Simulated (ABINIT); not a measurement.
# BaO (Fm-3m): how ε∞ follows the gap

The empty bands of BaO (Fm-3m) are shifted up rigidly by Δ, and ε∞ is computed for each shift.

The structure is cubic, space group Fm-3m (No. 225). The conventional cell has a = 5.500 Å, b = 5.500 Å, c = 5.500 Å, α = 90.00°, β = 90.00°, γ = 90.00°. Ba on site a has 6 O at 2.75 Å as nearest neighbours. O on site b is surrounded by 6 Ba at 2.75 Å.

Method: ABINIT 10.8.3, PBE, independent particles, k-mesh 10×10×10, Lorentzian half width 0.04 eV.

Launch of the response step: `optic optic.abi`. The series took 36 s in all, its band step included, on 4 threads of Arm Neoverse V2, on a shared host.

| Δ (eV) | ε∞ |
| --- | --- |
| 0.00 | 4.404 |
| 0.40 | 4.227 |
| 0.80 | 4.072 |
| 1.20 | ? |
| 1.60 | 3.811 |
| 2.00 | 3.699 |

With one effective transition at E₀ and fixed dipole strength, ε∞ − 1 = A/(E₀ + Δ), so 1/(ε∞ − 1) is linear in Δ.

Working, on the rows shown:

| x = Δ (eV) | y = 1/(ε∞ − 1) |
| --- | --- |
| 0 | 0.293772 |
| 0.4 | 0.309885 |
| 0.8 | 0.325521 |
| 1.6 | 0.355745 |
| 2 | 0.370508 |

Means: x̄ = 0.96, ȳ = 0.33109. Σ(x − x̄)(y − ȳ) = 0.1054, Σ(x − x̄)² = 2.752. Slope = 0.1054 / 2.752 = 0.03829; intercept = ȳ − slope · x̄ = 0.29433. Turned back into ε∞, the line misses the rows shown by at most 0.0065.

Question: Fill in the last column of the withheld row.

Answer: At x = 1.2 the line gives y = 0.34027, that is 3.939. The run gave 3.934, so the interpolation is off by 0.0048, 0.7 % of the range in the table.

Refitted with all rows, the slope is 0.03833 and the intercept 0.29438. These give E₀ = intercept/slope = 7.7 eV, far above the least direct gap of 1.94 eV: most of the screening comes from transitions well over the edge. Over the first step ε∞ falls by 10 % per eV. The cell comes from an older database entry, whose edges can be off by a per cent or so. Excitons are left out and so are local fields; PBE gaps are as a rule too small. The values come from a sum over the points of one k-mesh and carry its error, which grows as the direct gap shrinks. Spin-orbit coupling is left out.
